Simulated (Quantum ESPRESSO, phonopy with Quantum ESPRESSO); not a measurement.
# Be2C (Fm-3m): a volume series of phonon spectra, part 9 of 10

Wanted: mode Grüneisen parameters of Be2C and a free-energy fit over volumes.

Measurements to reproduce:
- heat capacity C_P per formula unit 43.3 J/mol/K near room temperature (given in “High-Throughput Prediction of Finite-Temperature Properties using the Quasi-Harmonic Approximation”, 2016, arXiv:1603.06924)

Quantum ESPRESSO 7.5; DFT PBE+D3(BJ), scalar-relativistic, plane waves, GBRV ultrasoft pseudopotentials.

So far. Step 24 (Phonons, V/V0 1.03): The time given is that of the 2 pw.x runs on displaced cells behind this step. Step 25 (Ground state at this cell, V/V0 0.97): The run ends at a pressure of 6.82 GPa.

The database entry behind the starting cell differs from later determinations by our own check (0.1 to 0.3 % short, probably kX units), so it need not match the best structure at ambient conditions.

## (27) Born charges and dielectric tensor

In a polar crystal the Born charges and ε∞ give the long-range dipole term that a finite supercell misses. They are those of this k-mesh and were not tested on a denser one; where the gap is small they converge slowly, and the LO modes with them.

Input file ph.in:

```
phonons
&INPUTPH
  prefix = 'x'
  outdir = './tmp'
  fildyn = 'x.dyn'
  tr2_ph = 1.0d-18
  epsil  = .true.
/
0.000000000 0.000000000 0.000000000
```

Input file scf.in:

```
&CONTROL
  calculation = 'scf'
  prefix      = 'x'
  outdir      = './tmp'
  pseudo_dir  = './pseudo'
  tprnfor     = .true.
  tstress     = .true.
/
&SYSTEM
  ibrav           = 0
  nat             = 3
  ntyp            = 2
  ecutwfc         = 45.0
  ecutrho         = 270.0
  occupations     = 'fixed'
  nbnd            = 8
  vdw_corr        = 'grimme-d3'
  dftd3_version   = 4
  dftd3_threebody = .false.
/
&ELECTRONS
  conv_thr         = 1.0d-12
  mixing_beta      = 0.7
  electron_maxstep = 100
/
ATOMIC_SPECIES
 Be      9.0122  Be.upf
 C      12.0110  C.upf
CELL_PARAMETERS angstrom
     0.000000000    2.117290678    2.117290678
     2.117290678    0.000000000    2.117290678
     2.117290678    2.117290678    0.000000000
ATOMIC_POSITIONS crystal
 Be     0.250000000   0.250000000   0.250000000
 Be     0.750000000   0.750000000   0.750000000
 C      0.000000000   0.000000000   0.000000000
K_POINTS automatic
 12 12 12 0 0 0
```

The run is started by

```sh
$ OMP_NUM_THREADS=1 mpirun -n 4 ph.x -nk 4 -in ph.in > ph.out
```

What it wrote:

```text
[banner, memory and clock lines left out]
Program PHONON v.7.5

     ./tmp/x.save/

     IMPORTANT: XC functional enforced from input :
     Exchange-correlation= PBE
                           (   1   4   3   4   0   0   0)
     Any further DFT definition will be discarded
     Please, verify this is what you really want

     G-vector sticks info

     Reading collected, re-writing distributed wavefunctions in ./tmp/

     Number and degeneracy of irreps per q-point
       N         xq(1)         xq(2)         xq(3)   N irreps
[...]
freq (    1) =       0.789256 [THz] =      26.326738 [cm-1]
     freq (    2) =       0.789256 [THz] =      26.326738 [cm-1]
     freq (    3) =       0.789256 [THz] =      26.326738 [cm-1]
[...]
freq (    8) =      22.651934 [THz] =     755.587203 [cm-1]
     freq (    9) =      22.651934 [THz] =     755.587203 [cm-1]
 **************************************************************************

     Mode symmetry, O_h (m-3m)  point group:

     freq (   1-   3) =         26.3  [cm-1]   --> T_1u G_15  G_4- I
     freq (   4-   6) =        717.2  [cm-1]   --> T_1u G_15  G_4- I
     freq (   7-   9) =        755.6  [cm-1]   --> T_2g G_25' G_5+ R
```

Wall time 41 s (4 MPI ranks of Arm Neoverse V2, shared host); 2.7 min of CPU time.

ε∞:

```
6.81 0.00 0.00
0.00 6.81 0.00
0.00 0.00 6.81
```

The Born charges sum to zero within 0.021 e; the rest is removed before use. Acoustic frequencies in this log differ from zero by the error of the sum rule, which ph.x does not impose.

## (28) A displaced supercell

One atom (for the harmonic constants) or a pair of atoms (for the cubic ones) is moved by a few hundredths of an ångström; the forces on all atoms give a column of force constants. The threshold is tight because the forces are small.

System of this step: Be2C. The cell holds 81 atoms: 54 Be and 27 C. Cell: a = 8.983 Å, b = 8.983 Å, c = 8.983 Å, α = 60.0°, β = 60.0°, γ = 60.0°. It derives from Be2C, repeated 3×3×3.

Input file disp-00001.in:

```
&CONTROL
  calculation = 'scf'
  prefix      = 'x'
  outdir      = './tmp'
  pseudo_dir  = './pseudo'
  tprnfor     = .true.
  disk_io     = 'none'
/
&SYSTEM
  ibrav           = 0
  nat             = 81
  ntyp            = 2
  ecutwfc         = 45.0
  ecutrho         = 270.0
  occupations     = 'fixed'
  nbnd            = 164
  vdw_corr        = 'grimme-d3'
  dftd3_version   = 4
  dftd3_threebody = .false.
/
&ELECTRONS
  conv_thr         = 1.0d-11
  mixing_beta      = 0.7
  electron_maxstep = 100
/
ATOMIC_SPECIES
 Be      9.0122  Be.upf
 C      12.0110  C.upf
CELL_PARAMETERS angstrom
     0.000000000    6.351872033    6.351872033
     6.351872033    0.000000000    6.351872033
     6.351872033    6.351872033    0.000000000
ATOMIC_POSITIONS crystal
 Be     0.085559785   0.083333333   0.083333333
 Be     0.416666667   0.083333333   0.083333333
 Be     0.750000000   0.083333333   0.083333333
 Be     0.083333333   0.416666667   0.083333333
 Be     0.416666667   0.416666667   0.083333333
 Be     0.750000000   0.416666667   0.083333333
 Be     0.083333333   0.750000000   0.083333333
 Be     0.416666667   0.750000000   0.083333333
 Be     0.750000000   0.750000000   0.083333333
 Be     0.083333333   0.083333333   0.416666667
 Be     0.416666667   0.083333333   0.416666667
 Be     0.750000000   0.083333333   0.416666667
 Be     0.083333333   0.416666667   0.416666667
 Be     0.416666667   0.416666667   0.416666667
 Be     0.750000000   0.416666667   0.416666667
 Be     0.083333333   0.750000000   0.416666667
 Be     0.416666667   0.750000000   0.416666667
 Be     0.750000000   0.750000000   0.416666667
 Be     0.083333333   0.083333333   0.750000000
 Be     0.416666667   0.083333333   0.750000000
 Be     0.750000000   0.083333333   0.750000000
 Be     0.083333333   0.416666667   0.750000000
 Be     0.416666667   0.416666667   0.750000000
 Be     0.750000000   0.416666667   0.750000000
 Be     0.083333333   0.750000000   0.750000000
 Be     0.416666667   0.750000000   0.750000000
 Be     0.750000000   0.750000000   0.750000000
 Be     0.250000000   0.250000000   0.250000000
 Be     0.583333333   0.250000000   0.250000000
 Be     0.916666667   0.250000000   0.250000000
 Be     0.250000000   0.583333333   0.250000000
 Be     0.583333333   0.583333333   0.250000000
 Be     0.916666667   0.583333333   0.250000000
 Be     0.250000000   0.916666667   0.250000000
 Be     0.583333333   0.916666667   0.250000000
 Be     0.916666667   0.916666667   0.250000000
 Be     0.250000000   0.250000000   0.583333333
 Be     0.583333333   0.250000000   0.583333333
 Be     0.916666667   0.250000000   0.583333333
 Be     0.250000000   0.583333333   0.583333333
 Be     0.583333333   0.583333333   0.583333333
 Be     0.916666667   0.583333333   0.583333333
 Be     0.250000000   0.916666667   0.583333333
 Be     0.583333333   0.916666667   0.583333333
 Be     0.916666667   0.916666667   0.583333333
 Be     0.250000000   0.250000000   0.916666667
 Be     0.583333333   0.250000000   0.916666667
 Be     0.916666667   0.250000000   0.916666667
 Be     0.250000000   0.583333333   0.916666667
 Be     0.583333333   0.583333333   0.916666667
 Be     0.916666667   0.583333333   0.916666667
 Be     0.250000000   0.916666667   0.916666667
 Be     0.583333333   0.916666667   0.916666667
 Be     0.916666667   0.916666667   0.916666667
 C      0.000000000   0.000000000   0.000000000
 C      0.333333333   0.000000000   0.000000000
 C      0.666666667   0.000000000   0.000000000
 C      0.000000000   0.333333333   0.000000000
 C      0.333333333   0.333333333   0.000000000
 C      0.666666667   0.333333333   0.000000000
 C      0.000000000   0.666666667   0.000000000
 C      0.333333333   0.666666667   0.000000000
 C      0.666666667   0.666666667   0.000000000
 C      0.000000000   0.000000000   0.333333333
 C      0.333333333   0.000000000   0.333333333
 C      0.666666667   0.000000000   0.333333333
 C      0.000000000   0.333333333   0.333333333
 C      0.333333333   0.333333333   0.333333333
 C      0.666666667   0.333333333   0.333333333
 C      0.000000000   0.666666667   0.333333333
 C      0.333333333   0.666666667   0.333333333
 C      0.666666667   0.666666667   0.333333333
 C      0.000000000   0.000000000   0.666666667
 C      0.333333333   0.000000000   0.666666667
 C      0.666666667   0.000000000   0.666666667
 C      0.000000000   0.333333333   0.666666667
 C      0.333333333   0.333333333   0.666666667
 C      0.666666667   0.333333333   0.666666667
 C      0.000000000   0.666666667   0.666666667
 C      0.333333333   0.666666667   0.666666667
 C      0.666666667   0.666666667   0.666666667
K_POINTS automatic
 3 3 3 0 0 0
```

The run is started by

```sh
$ OMP_NUM_THREADS=1 mpirun -n 2 pw.x -nk 2 -in disp-00001.in > disp-00001.out
```

What it wrote:

```text
[banner, memory and clock lines left out]
Program PWSCF v.7.5

     Message from routine setup:
     using ibrav=0 with symmetry is DISCOURAGED, use correct ibrav instead

     G-vector sticks info

     bravais-lattice index     =            0
     lattice parameter (alat)  =      16.9752  a.u.
     unit-cell volume          =    3458.8507 (a.u.)^3
     number of atoms/cell      =           81
     number of atomic types    =            2
     number of electrons       =       324.00
[...]
atom    1 type  1   force =     0.00024846   -0.00830974   -0.00830974
     atom    2 type  1   force =     0.00013084    0.00053888    0.00053888
     atom    3 type  1   force =    -0.00013229    0.00053304    0.00053304
[...]
atom   80 type  2   force =    -0.00005849    0.00000090    0.00000090
     atom   81 type  2   force =     0.00005791    0.00000034    0.00000034

     Total force =     0.013268     Total SCF correction =     0.000001
     Message from routine punch:
     Nothing written, as per user request (disk_io='none')
[key lines of the parts left out:]
!    total energy              =   -1838.80600884 Ry
convergence has been achieved in  19 iterations
```

Wall time 24 min (2 MPI ranks); 48 min of CPU time.

## (29) Phonons, V/V0 0.97

This step: DFT PBE+D3(BJ), scalar-relativistic, plane waves, GBRV ultrasoft pseudopotentials (phonopy with Quantum ESPRESSO 4.10.0 / 7.5).

Run time: 24 min. Hardware: 4 threads; 86 min of CPU time.

No mode is imaginary beyond numerical noise along the path. The highest zone-centre mode (no LO–TO term) moved by +3.7 % for a volume change of -3.0 %.

The time given is that of the 2 pw.x runs on displaced cells behind this step.

## (30) Ground state at this cell, V/V0 1.05

A tight ground state at this cell gives the energy of this member; its pressure is the stress at this cutoff, which can carry an offset from the finite basis.

This step: DFT PBE+D3(BJ), scalar-relativistic, plane waves, GBRV ultrasoft pseudopotentials (Quantum ESPRESSO 7.5).

System of this step: Be2C. The structure is cubic, space group Fm-3m (No. 225). The conventional cell has a = 4.348 Å, b = 4.348 Å, c = 4.348 Å, α = 90.00°, β = 90.00°, γ = 90.00°. Nearest to Be lie 4 C at 1.88 Å. C has 8 Be at 1.88 Å nearest. Farther neighbours are not listed.

scf.in: that of step 27 with these lines changed.

```diff
@@ -29,5 +29,5 @@
 CELL_PARAMETERS angstrom
-     0.000000000    2.117290678    2.117290678
-     2.117290678    0.000000000    2.117290678
-     2.117290678    2.117290678    0.000000000
+     0.000000000    2.173967298    2.173967298
+     2.173967298    0.000000000    2.173967298
+     2.173967298    2.173967298    0.000000000
 ATOMIC_POSITIONS crystal
```

The run is started by

```sh
$ OMP_NUM_THREADS=1 mpirun -n 4 pw.x -nk 4 -in scf.in > scf.out
```

What it wrote:

```text
[banner, memory and clock lines left out]
Program PWSCF v.7.5

     Message from routine setup:
     using ibrav=0 with symmetry is DISCOURAGED, use correct ibrav instead

     G-vector sticks info

     bravais-lattice index     =            0
     lattice parameter (alat)  =       5.8099  a.u.
     unit-cell volume          =     138.6710 (a.u.)^3
     number of atoms/cell      =            3
     number of atomic types    =            2
     number of electrons       =        12.00
[...]
atom    3 type  2   force =     0.00000000    0.00000000    0.00000000

     Total force =     0.000000     Total SCF correction =     0.000000

     Computing stress (Cartesian axis) and pressure

          total   stress  (Ry/bohr**3)                   (kbar)     P=      -96.26
  -0.00065439   0.00000000   0.00000000          -96.26        0.00        0.00
   0.00000000  -0.00065439   0.00000000            0.00      -96.26        0.00
   0.00000000   0.00000000  -0.00065439            0.00        0.00      -96.26

     XML data file, charge density, pseudopotentials, collected wavefunctions
[key lines of the parts left out:]
!    total energy              =     -68.10270009 Ry
convergence has been achieved in  14 iterations
```

It took 2.9 s on 4 MPI ranks; 11 s of CPU time.

The run ends at a pressure of -9.63 GPa.

## (31) Ph1.050 field d3hess

Input file d3hess.in:

```
&INPUT
  prefix = 'x'
  outdir = './tmp'
  step   = 0.001
/
```

The run is started by

```sh
$ d3hess.x -in d3hess.in > d3hess.out
```

What it wrote:

```text
[banner, memory and clock lines left out]
Program d3hess v.7.5

     ./tmp/x.save/

     IMPORTANT: XC functional enforced from input :
     Exchange-correlation= PBE
                           (   1   4   3   4   0   0   0)
     Any further DFT definition will be discarded
     Please, verify this is what you really want

     G-vector sticks info

     Differentiation step:           0.001000000000
     DFT-D3 version:    4
     DFT-D3 threebody: F
     Using a general (and memory consuming) algorithm for any q

 |G(force)| =   2.2082918905491113E-002  supercell gradient
[...]
|H(unit cell)| =   1.0528220364311188E-007
     Displacement step:    3   3  -1

 |G(force)| =   2.0179930621750376E-002  supercell gradient
 |G(force)| =   5.8268109764811381E-008  supercell gradient for atoms in the unit cell
 |G(force)| =   5.8268109764811381E-008  unit cell gradient
     Displacement step:    3   3   1

 |G(force)| =   2.0180305793325665E-002  supercell gradient
 |G(force)| =   6.1697797813276652E-008  supercell gradient for atoms in the unit cell
 |G(force)| =   6.1697797813276652E-008  unit cell gradient
 |H(unit cell)| =   1.0528220365427053E-007

     Writing Hessian on file: ./tmp/x.hess

Note: The following floating-point exceptions are signalling: IEEE_UNDERFLOW_FLAG
```

Wall time 3.6 s (1 thread).

## (32) The ladder

## (33) Zone-centre response

In a polar crystal the Born charges and ε∞ give the long-range dipole term that a finite supercell misses. They are those of this k-mesh and were not tested on a denser one; where the gap is small they converge slowly, and the LO modes with them.

ph.in is that of step 27.

scf.in is that of step 30.

The run is started by

```sh
$ OMP_NUM_THREADS=1 mpirun -n 4 ph.x -nk 4 -in ph.in > ph.out
```

What it wrote:

```text
[banner, memory and clock lines left out]
Program PHONON v.7.5

     ./tmp/x.save/

     IMPORTANT: XC functional enforced from input :
     Exchange-correlation= PBE
                           (   1   4   3   4   0   0   0)
     Any further DFT definition will be discarded
     Please, verify this is what you really want

     G-vector sticks info

     Reading collected, re-writing distributed wavefunctions in ./tmp/

     Number and degeneracy of irreps per q-point
       N         xq(1)         xq(2)         xq(3)   N irreps
[...]
freq (    1) =      -1.239429 [THz] =     -41.342900 [cm-1]
     freq (    2) =      -1.239429 [THz] =     -41.342900 [cm-1]
     freq (    3) =      -1.239429 [THz] =     -41.342900 [cm-1]
[...]
freq (    8) =      20.546868 [THz] =     685.369727 [cm-1]
     freq (    9) =      20.546868 [THz] =     685.369727 [cm-1]
 **************************************************************************

     Mode symmetry, O_h (m-3m)  point group:

     freq (   1-   3) =        -41.3  [cm-1]   --> T_1u G_15  G_4- I
     freq (   4-   6) =        622.5  [cm-1]   --> T_1u G_15  G_4- I
     freq (   7-   9) =        685.4  [cm-1]   --> T_2g G_25' G_5+ R
```

Run time: 44 s. Hardware: 4 MPI ranks.

ε∞:

```
7.00 0.00 0.00
0.00 7.00 0.00
0.00 0.00 7.00
```

The Born charges sum to zero within 0.019 e; the rest is removed before use. Acoustic frequencies in this log differ from zero by the error of the sum rule, which ph.x does not impose.

## (34) Forces on a displaced cell

One atom (for the harmonic constants) or a pair of atoms (for the cubic ones) is moved by a few hundredths of an ångström; the forces on all atoms give a column of force constants. The threshold is tight because the forces are small.

System of this step: Be2C. The cell holds 81 atoms: 54 Be and 27 C. Cell: a = 9.223 Å, b = 9.223 Å, c = 9.223 Å, α = 60.0°, β = 60.0°, γ = 60.0°. It derives from Be2C, repeated 3×3×3.

disp-00001.in: that of step 28 with these lines changed.

```diff
@@ -29,7 +29,7 @@
 CELL_PARAMETERS angstrom
-     0.000000000    6.351872033    6.351872033
-     6.351872033    0.000000000    6.351872033
-     6.351872033    6.351872033    0.000000000
+     0.000000000    6.521901895    6.521901895
+     6.521901895    0.000000000    6.521901895
+     6.521901895    6.521901895    0.000000000
 ATOMIC_POSITIONS crystal
- Be     0.085559785   0.083333333   0.083333333
+ Be     0.085501740   0.083333333   0.083333333
  Be     0.416666667   0.083333333   0.083333333
```

The run is started by

```sh
$ OMP_NUM_THREADS=1 mpirun -n 2 pw.x -nk 2 -in disp-00001.in > disp-00001.out
```

What it wrote:

```text
[banner, memory and clock lines left out]
Program PWSCF v.7.5

     Message from routine setup:
     using ibrav=0 with symmetry is DISCOURAGED, use correct ibrav instead

     G-vector sticks info

     bravais-lattice index     =            0
     lattice parameter (alat)  =      17.4296  a.u.
     unit-cell volume          =    3744.1167 (a.u.)^3
     number of atoms/cell      =           81
     number of atomic types    =            2
     number of electrons       =       324.00
[...]
atom    1 type  1   force =     0.00016929   -0.00680425   -0.00680425
     atom    2 type  1   force =     0.00013507    0.00050390    0.00050390
     atom    3 type  1   force =    -0.00013586    0.00049796    0.00049796
[...]
atom   80 type  2   force =    -0.00005538    0.00000078    0.00000078
     atom   81 type  2   force =     0.00005556    0.00000024    0.00000024

     Total force =     0.010968     Total SCF correction =     0.000002
     Message from routine punch:
     Nothing written, as per user request (disk_io='none')
[key lines of the parts left out:]
!    total energy              =   -1838.77241884 Ry
convergence has been achieved in  17 iterations
```

Elapsed: 26 min, on 2 MPI ranks; 52 min of CPU time.

## (35) Phonons, V/V0 1.05

This step: DFT PBE+D3(BJ), scalar-relativistic, plane waves, GBRV ultrasoft pseudopotentials (phonopy with Quantum ESPRESSO 4.10.0 / 7.5).

The job ended after 26 min (4 threads; 1.6 h of CPU time).

Phonopy, LO-TO term from ph.x's tensors. The phonon branches at the labelled points (cm⁻¹):

```
    point  branch 1  branch 2  branch 3  branch 4  branch 5  branch 6  branch 7  branch 8  branch 9
        Γ         0         0         0       623       623       686       686       686       918
  halfway       277       277       521       568       608       608       708       708       935
        X       389       389       398       632       632       684       684       790       941
  halfway       383       400       426       620       652       686       686       779       923
        U       391       429       476       585       677       689       707       748       876
jump to K       391       429       476       585       677       689       707       748       876
  halfway       300       359       498       585       604       664       687       709       882
        Γ         0         0         0       623       623       686       686       686       918
  halfway       283       283       424       623       623       659       659       694       897
        L       427       427       592       597       597       636       636       788       795
  halfway       421       440       520       596       618       645       730       772       811
        W       356       441       554       554       624       715       715       800       829
  halfway       365       426       443       628       642       664       723       768       905
        X       389       389       398       632       632       684       684       790       941
```

The phonon branches as a text plot (rows in cm⁻¹):

```
    927 |****************          ********                   ***
    888 |                **     ***        ****              *
    848 |                  *****               **        ****
    809 |            *                           **********
    770 |          ** ****                       ********  ******
    730 |                 ******               **     ********
    691 |**************************************     **  ** ** ***
    651 |  **        ****  **********      *************     ****
    612 |************ ****    **********************************
    572 |     **          * *****              ** **** *****
    533 |     **           *  **                    ****** *
    493 |       **        * **  *            **             *
    454 |         *     ** *                        **********
    414 |    *     ********   ** **         *   ********     ****
    375 |         ************  *              *        *********
    335 |       **            **           * **
    296 |  ** **                ***         *
    257 |                          **
    217 |    *                   **      ***
    178 |                          **
    138 | ***                        *   **
     99 |                            *  *
     59 | *                             *
     20 |*                            **
         Γ           X  U|K            Γ         L        W     X
```

No mode is imaginary beyond numerical noise along the path. The highest zone-centre mode (no LO–TO term) moved by -5.9 % for a volume change of +5.0 %.

The time given is that of the 2 pw.x runs on displaced cells behind this step.

(Part 9 of 10 ends here.)

[Logs are printed without paths, hosts, clocks, repeated set-up lines and the standing remarks that a program may print on its own settings, such as how far it seeks lower states.]

[Hosts, paths, dates, database ids (printed as entryN), source tags and the programs' standing remarks are cut or masked in the printed files.]

[A step with changed settings may run another functional than the one named; its input shows which.]

[Of the runs on displaced cells, only some may be shown.]
